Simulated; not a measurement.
# V_O (site 1) in Li5SbO5 (C2/m), charge +1, part 2 of 2

Aim: the structure, spin and electronic states of V_O (site 1) in Li5SbO5 (C2/m) with charge +1. The model is a cell of 88 host atoms with 1 O taken out.

Plane-wave PAW DFT, PBEsol; relaxation and single points of a defect supercell at fixed charge in a uniform background.

So far: The structure; Geometry, PBEsol.

## Step 2: Geometry, PBEsol (continued)

Level of this step: plane-wave PAW DFT, PBEsol; relaxation of all atoms of a defect supercell at fixed charge in a uniform background.

Step by step:

```csv
step,energy less that of the first step (eV),largest force component (eV/Å)
1,0.0000,2.6281
2,-1.5602,0.7024
3,-1.8476,0.4962
4,-2.0515,0.1333
5,-2.0755,0.0568
6,-2.0796,0.0273
7,-2.0804,0.0051
```

The atoms that moved most (Å, from the sites as typed, ahead of the random displacement, the mean shift of all atoms taken out):

```csv
atom,dx,dy,dz,length
Li80,0.139,0.011,0.282,0.315
O41,0.129,-0.005,-0.270,0.300
O19,-0.049,0.002,-0.243,0.248
O84,0.010,0.002,0.230,0.231
Li67,0.154,0.004,-0.159,0.221
Li68,-0.150,-0.030,-0.155,0.217
Li25,0.027,0.188,0.026,0.192
O53,-0.085,0.150,0.047,0.179
```

The largest force component ends at 0.0051 eV/Å, within the tolerance of 0.02 eV/Å. The energy fell by 2.08 eV, counted from the randomly displaced start.

Neighbours of the ideal centre at the end:

| atom | distance (Å) |
| --- | --- |
| Sb82 | 1.956 |
| Li67 | 2.152 |
| Li68 | 2.155 |
| Li47 | 2.212 |
| Li25 | 2.247 |
| Li80 | 2.318 |
| O41 | 2.658 |
| O9 | 2.719 |

## Step 3: Single point on the relaxed structure

The relaxed structure is kept and the sampling changed to a 2×2×2 shifted mesh. This run also reports how far each state near the gap is spread, and the spin density at the nuclei.

The sampling is now a 2×2×2 shifted mesh.

qp1_M1.point/input.yaml reads:

```yaml
crystal:
  checkpoint: "../qp1_M1.relax.run"
  host: checkpoint
total_charge: 1
basis:
  ecutwfc: 420
  xc_grid: 2
hamiltonian:
  xc: pbesol
kpoints:
  mp_grid: { grid: [2, 2, 2], shift: [0.5, 0.5, 0.5] }
magnetization:
  spin_polarized: true
  initial_magnetization: 1
  spin_locking: { lock_magnetization: hard }
scf:
  occupations: { method: fermi_dirac, width: 0.01 }
  max_iter: 100
output:
  forces: true
  eigenvalues: true
  charged_corrections:
    epsilon: [3.28, 3.42, 3.24]
    static_epsilon: [[14.06, 0.0, 0.71], [0.0, 11.71, 0.0], [0.71, 0.0, 10.3]]
    defect_position: [0.572513, 0.572513, 0.412881]
  eigenstates: { localisation: true }
  populations: true
  efg: {}
checkpoint:
  read: "../qp1_M1.relax.run"
  write: "../qp1_M1.point.run"
  compress: false
  write_wavefunctions: false
  write_every: 100000
```

On the command line:

```
> dft run input.yaml --threads 4 --pin off --max-ram 7536MiB --backend cpu --events-out ev --progress --plain --runs-dir out
```

Numbers of over 12 decimals in the logs are rounded to 6 here.

What it wrote:

```text
[...]
crystal.checkpoint: the structure is that of <dir>, a `relax` run, at its step 7: its result, under pbesol at a charge of 1 e; 87 atoms read, 0 with a starting moment; crystal.structure_sha256 for this input is
Sb: output.efg is read without spin–orbit coupling, which moves field gradients at and beside such atoms by some per cent and up to a factor of two; PAW files take it under magnetization.noncollinear and magnetization.spin_orbit
[...]
Crystal: 87 atoms, lattice volume = 855.080 Å³
Basis set: ecut = 420 eV, 16739 PW (Γ), exchange–correlation on 144×144×160 points (8 copies of the dense FFT grid, shifted against one another)
Bands: 324, of which v1, the nominal top of the filled ones, is band 237 counted from 1 (236 counted from 0)
Symmetry: 1 space group operations
[...]
k-points: 4 of 8 (time reversal used)
[...]
Stability of the state it starts from, as read at its close in the collinear treatment: not read negative (Ritz values of 1 − χ₀K, real part plus size of imaginary part, from 1.0 to 1.2, by its mixing steps under no symmetry); [...]
Starting moments: Σ|m| = 1 μB on 87 of 87 sites; this step starts from the density that it was given
[...]
iter 1 solved again at ethr=3.10e-6 eV; its pass at ethr=3.10e-3 eV (dr2=1.47e-2 eV) is discarded
[...]
SCF iter   9: F=-81328.944880 eV  HF=-81328.944880 eV  |F-HF|=2.94e-9  |Δ(HF+E_count)|=   2.89e-8  Δρ=6.07e-7 (↑5.97e-7 ↓6.07e-7)  dr2=1.12e-8  dr2_m=6.33e-11  M=1.000 μB ∫|m|=1.071 μB  ethr=6.27e-12  ⟨swp⟩=3.1  Hψ=5543  notcnv=0
SCF 1 converged in 9 iterations: F = -81328.944880 eV  dr2 = 1.12e-8
[...]
SCF converged after 9 iterations
[...]
Magnetization: 1.0000 μB (237.0000 up, 236.0000 down)
Absolute magnetization: 1.0763 μB (∫|ρ↑−ρ↓|, with the PAW one-centre terms)
[...]
Per-site moments (μB) at R_I (Å): [(0.000123568, 0.799676), (-3.584155809410529e-5, 0.811050), (0.000560593, 0.841164), [... 84 left out ...]
Free energy (F): -81328.944880 eV
[...]
Internal energy: -81328.944880 eV  (E = F + TS)
E sigma→0 (E₀):  -81328.944880 eV
Fermi energy:    6.584987 (↑ 7.329141, ↓ 5.896988) eV
[...]
--- Forces (eV/Å), atoms counted from 1 ---
  atom   1  Li     0.00784843    -0.00476211     0.00805274
  atom   2  Li     0.00005654    -0.00335778    -0.00377051
  [... 6 atoms left out ...]
  atom   9  O     -0.01732187     0.00008541    -0.01437246
  [... 15 atoms left out ...]
  atom  25  Li    -0.01273075    -0.02521715     0.00377655
  [... 15 atoms left out ...]
  atom  41  O     -0.03826843     0.07126632     0.01071951
  [... 5 atoms left out ...]
  atom  47  Li    -0.01631539     0.02588275     0.00114663
  [... 15 atoms left out ...]
  atom  63  O     -0.05256463    -0.06251859     0.04831712
  [... 3 atoms left out ...]
  atom  67  Li     0.00609474     0.00227045     0.01785392
  atom  68  Li     0.00315312     0.00232443     0.01335718
  [... 11 atoms left out ...]
  atom  80  Li     0.00258418     0.00083975    -0.00298546
  [... 1 atom left out ...]
  atom  82  Sb     0.10336830    -0.01297686    -0.06452387
  [... 3 atoms left out ...]
  atom  86  O      0.01566368     0.00065313     0.03084888
  [... 1 atom left out ...]
  max |Σ_I F_I| component: 1.23e-5 eV/Å
--- PAW observables at the nuclei: V_zz in 10²¹ V/m², potentials from the cell's mean, atoms counted from 1 ---
  [... 16 lines on atoms farther from the defect left out ...]
  atom   9  O  V_zz =    +7.895917   η = 0.2703   by run symmetry: allowed
            electrostatic potential = -621.189849 V   contact ρ = 2144.098000 e/Å³   contact ρ_s (e/Å³): all electrons +0.562911, valence +0.809930
  [... 30 lines on atoms farther from the defect left out ...]
  atom  25  Li V_zz =    +0.175317   η = 0.6673   by run symmetry: allowed
[...]
atom  41  O  V_zz =   +10.229911   η = 0.2061   by run symmetry: allowed
[...]
atom  47  Li V_zz =    +0.188584   η = 0.3811   by run symmetry: allowed
[...]
atom  63  O  V_zz =   +10.398517   η = 0.2092   by run symmetry: allowed
[...]
atom  67  Li V_zz =    +0.428499   η = 0.7436   by run symmetry: allowed
[...]
atom  68  Li V_zz =    +0.406620   η = 0.5410   by run symmetry: allowed
[...]
atom  80  Li V_zz =    +0.442576   η = 0.1256   by run symmetry: allowed
[...]
atom  82  Sb V_zz =   +16.258167   η = 0.5773   by run symmetry: allowed
[...]
atom  86  O  V_zz =    +8.236519   η = 0.2141   by run symmetry: allowed
[...]
--- Charged-cell corrections in eV (Makov–Payne, q = +1.000 e, ε = [3.280, 3.420, 3.240] of the electrons, [[14.060, 0.000, 0.710], [0.000, 11.710, 0.000], [0.710, 0.000, 10.300]] with the ions) ---
[...]
F Makov-Payne    = n/a  (the rows are of the electrons' constant alone; dft place-levels tells what screens the charge)
[...]
--- Band table (eV; the first three rows and the last of 8) ---
[...]
[... further k-points left out ...]
--- Löwdin populations: 87 sites ---
  site symbol       q [e]    m [muB]
     0     Li      2.2561     0.0002
     1     Li      2.2440    -0.0001
  [... 6 atoms left out ...]
     8      O      7.0256     0.1607
  [... 15 atoms left out ...]
    24     Li      2.2689     0.0142
  [... 15 atoms left out ...]
    40      O      6.9505     0.0561
  [... 5 atoms left out ...]
    46     Li      2.2712     0.0203
  [... 15 atoms left out ...]
    62      O      6.9573     0.0636
  [... 3 atoms left out ...]
    66     Li      2.2623     0.0144
    67     Li      2.2584     0.0204
  [... 11 atoms left out ...]
    79     Li      2.2695     0.0140
  [... 1 atom left out ...]
    81     Sb     13.2567     0.3075
  [... 3 atoms left out ...]
    85      O      7.0259     0.1593
  [... 1 atom left out ...]
  spilling = 0.009499 (of n_electrons = 473.000000)
```

Run time: 3.4 min. Hardware: 4 threads of Arm Neoverse V2, shared host; peak memory 5.6 GiB.

The column dr2 measures how far the density is from self-consistency, as an energy; F and HF (Harris–Foulkes) agree once it is small.

Under PBEsol at a 2×2×2 shifted mesh the largest force component on this structure is 0.10 eV/Å, so it isn't at rest in these settings.

States next to the filling edge at the first k-point, on the run's own zero (eigenstates.tsv). The participation number counts the atoms that a state is spread over, of 87; bands count from 0.

```csv
spin,band,energy (eV),occupation,participation,largest share on,share
down,230,4.726,1.00,13.8,O63,0.12
down,231,4.739,1.00,33.6,O40,0.06
down,232,4.806,1.00,20.6,O52,0.10
down,233,4.816,1.00,21.5,O42,0.09
down,234,4.841,1.00,12.5,O30,0.16
down,235,4.847,1.00,16.3,O73,0.14
down,236,6.935,0.00,9.3,Sb82,0.24
down,237,8.583,0.00,46.0,Sb61,0.05
down,238,8.794,0.00,36.7,Sb61,0.06
down,239,9.073,0.00,28.7,Sb28,0.08
down,240,9.471,0.00,27.4,Sb17,0.08
up,231,4.733,1.00,27.9,O40,0.07
up,232,4.804,1.00,22.9,O52,0.08
up,233,4.811,1.00,23.4,O42,0.09
up,234,4.839,1.00,12.7,O30,0.16
up,235,4.844,1.00,17.1,O73,0.13
up,236,6.257,1.00,9.3,Sb82,0.24
up,237,8.566,0.00,46.2,Sb61,0.05
up,238,8.767,0.00,41.7,Sb72,0.05
up,239,9.065,0.00,28.9,Sb28,0.09
up,240,9.228,0.00,26.4,Sb82,0.09
up,241,9.821,0.00,42.8,Li68,0.06
```

Under PBEsol at the first k-point of a 2×2×2 shifted mesh, the highest filled state is spin up, spread over 9 of 87 atoms, and the lowest empty one, 0.68 eV above it, is spin down, spread over 9 of 87 atoms.

Löwdin populations of the atoms near the centre, and their excess over far atoms of the same element, which can also hold differences between inequivalent host sites (the log counts sites from 0):

| atom | distance from the centre (Å) | electrons | excess |
| --- | --- | --- | --- |
| Sb82 | 1.96 | 13.257 | 0.383 |
| Li67 | 2.15 | 2.262 | 0.004 |
| Li68 | 2.16 | 2.258 | 0.000 |
| Li47 | 2.21 | 2.271 | 0.013 |
| Li25 | 2.25 | 2.269 | 0.011 |
| Li80 | 2.32 | 2.269 | 0.012 |
| O41 | 2.66 | 6.950 | -0.096 |
| O9 | 2.72 | 7.026 | -0.021 |

The largest moments in the atoms' spheres: O9 0.14, O86 0.14, O63 0.06, Sb82 0.06, O41 0.05, O87 0.02 μB.

Isotropic hyperfine couplings from the contact spin densities (Fermi contact term with core polarisation, no dipolar part), the largest:

| atom | isotope | distance from the centre (Å) | contact spin density (e/Å³) | A (MHz) |
| --- | --- | --- | --- | --- |
| Sb82 | 121Sb | 1.96 | 27.4 | 4378.3 |
| Sb17 | 121Sb | 4.47 | 1.96 | 313.0 |
| O41 | 17O | 2.66 | 0.738 | -66.3 |
| O63 | 17O | 2.82 | 0.677 | -60.9 |
| O9 | 17O | 2.72 | 0.563 | -50.6 |
| O86 | 17O | 2.84 | 0.485 | -43.6 |
| Sb72 | 121Sb | 4.54 | 0.117 | 18.6 |
| Sb50 | 121Sb | 6.83 | 0.104 | 16.6 |
| Sb28 | 121Sb | 6.83 | 0.0722 | 11.5 |
| Sb6 | 121Sb | 6.06 | 0.0441 | 7.0 |

From the caveats of place-levels on the PBEsol run of this state at a 2×2×2 shifted mesh, each cut to its opening words:

- charge +1 (1 μB): its displacements don't fall off away from the defect: farther atoms stand 0.043 Å off the host's places

## Step 4: Outcome

| Item | Value |
| --- | --- |
| charge | +1 |
| total moment | 1.00 μB, locked in the input |
| energy gained in the first finished relaxation of this state as set up | 2.08 eV, from the randomly displaced start |
| largest displacement from the ideal sites | 0.31 Å |
| atoms nearest to the centre | Sb 1.96, Li 2.15, Li 2.16, Li 2.21, Li 2.25, Li 2.32 Å |
| highest filled state at the first k-point | spin up, spread over 9 of 87 atoms |
| lowest empty state at the first k-point | 0.68 eV above it, spin down, spread over 9 of 87 atoms |
| largest contact hyperfine coupling | 4378 MHz (121Sb, Sb82) |

At charge +1 the cell relaxes by 2.08 eV from its start (a figure that depends in part on that start) in its first finished relaxation; after the last one (PBEsol) atoms stand up to 0.31 Å from the ideal sites; at the first k-point the highest filled state is spread over 9 of 87 atoms and the lowest empty one lies 0.68 eV above it. place-levels (PBEsol) holds charge +1 at 1 μB, and puts (+2/+1) at 1.28 eV and (+1/0) at 1.31 eV above the valence top, with a gap of 3.13 eV. The energy fell by 2.080 eV from the randomly displaced start; against the sites as typed, Li80 ends farthest off, by 0.31 Å, once the mean shift is taken out. Against a neutral run at the same places, place-levels reads the difference in charge as narrow (1.18 Å where it is widest against the cell, wide from 1.28 Å); the carrier so read can be that of either run. Limits: the images are only 8.1 Å apart; PBEsol makes the gap too small and tends to spread out bound carriers; spin–orbit coupling, which can matter with heavy atoms, is left out; force components of up to 0.10 eV/Å remain in a run at the final settings.

[Logs are printed without paths, hosts, clocks, repeated set-up lines and the standing remarks that a program may print on its own settings, such as how far it seeks lower states.]

[Hosts, paths, dates, database ids (printed as entryN), source tags and the programs' standing remarks are cut or masked in the printed files.]

[A defect's name tells the site on which it was built; relaxed atoms can leave that site.]

[For some hosts the program warned that the k-mesh of the response run may be too coarse for force constants and the static dielectric constant; such warnings are not shown here.]
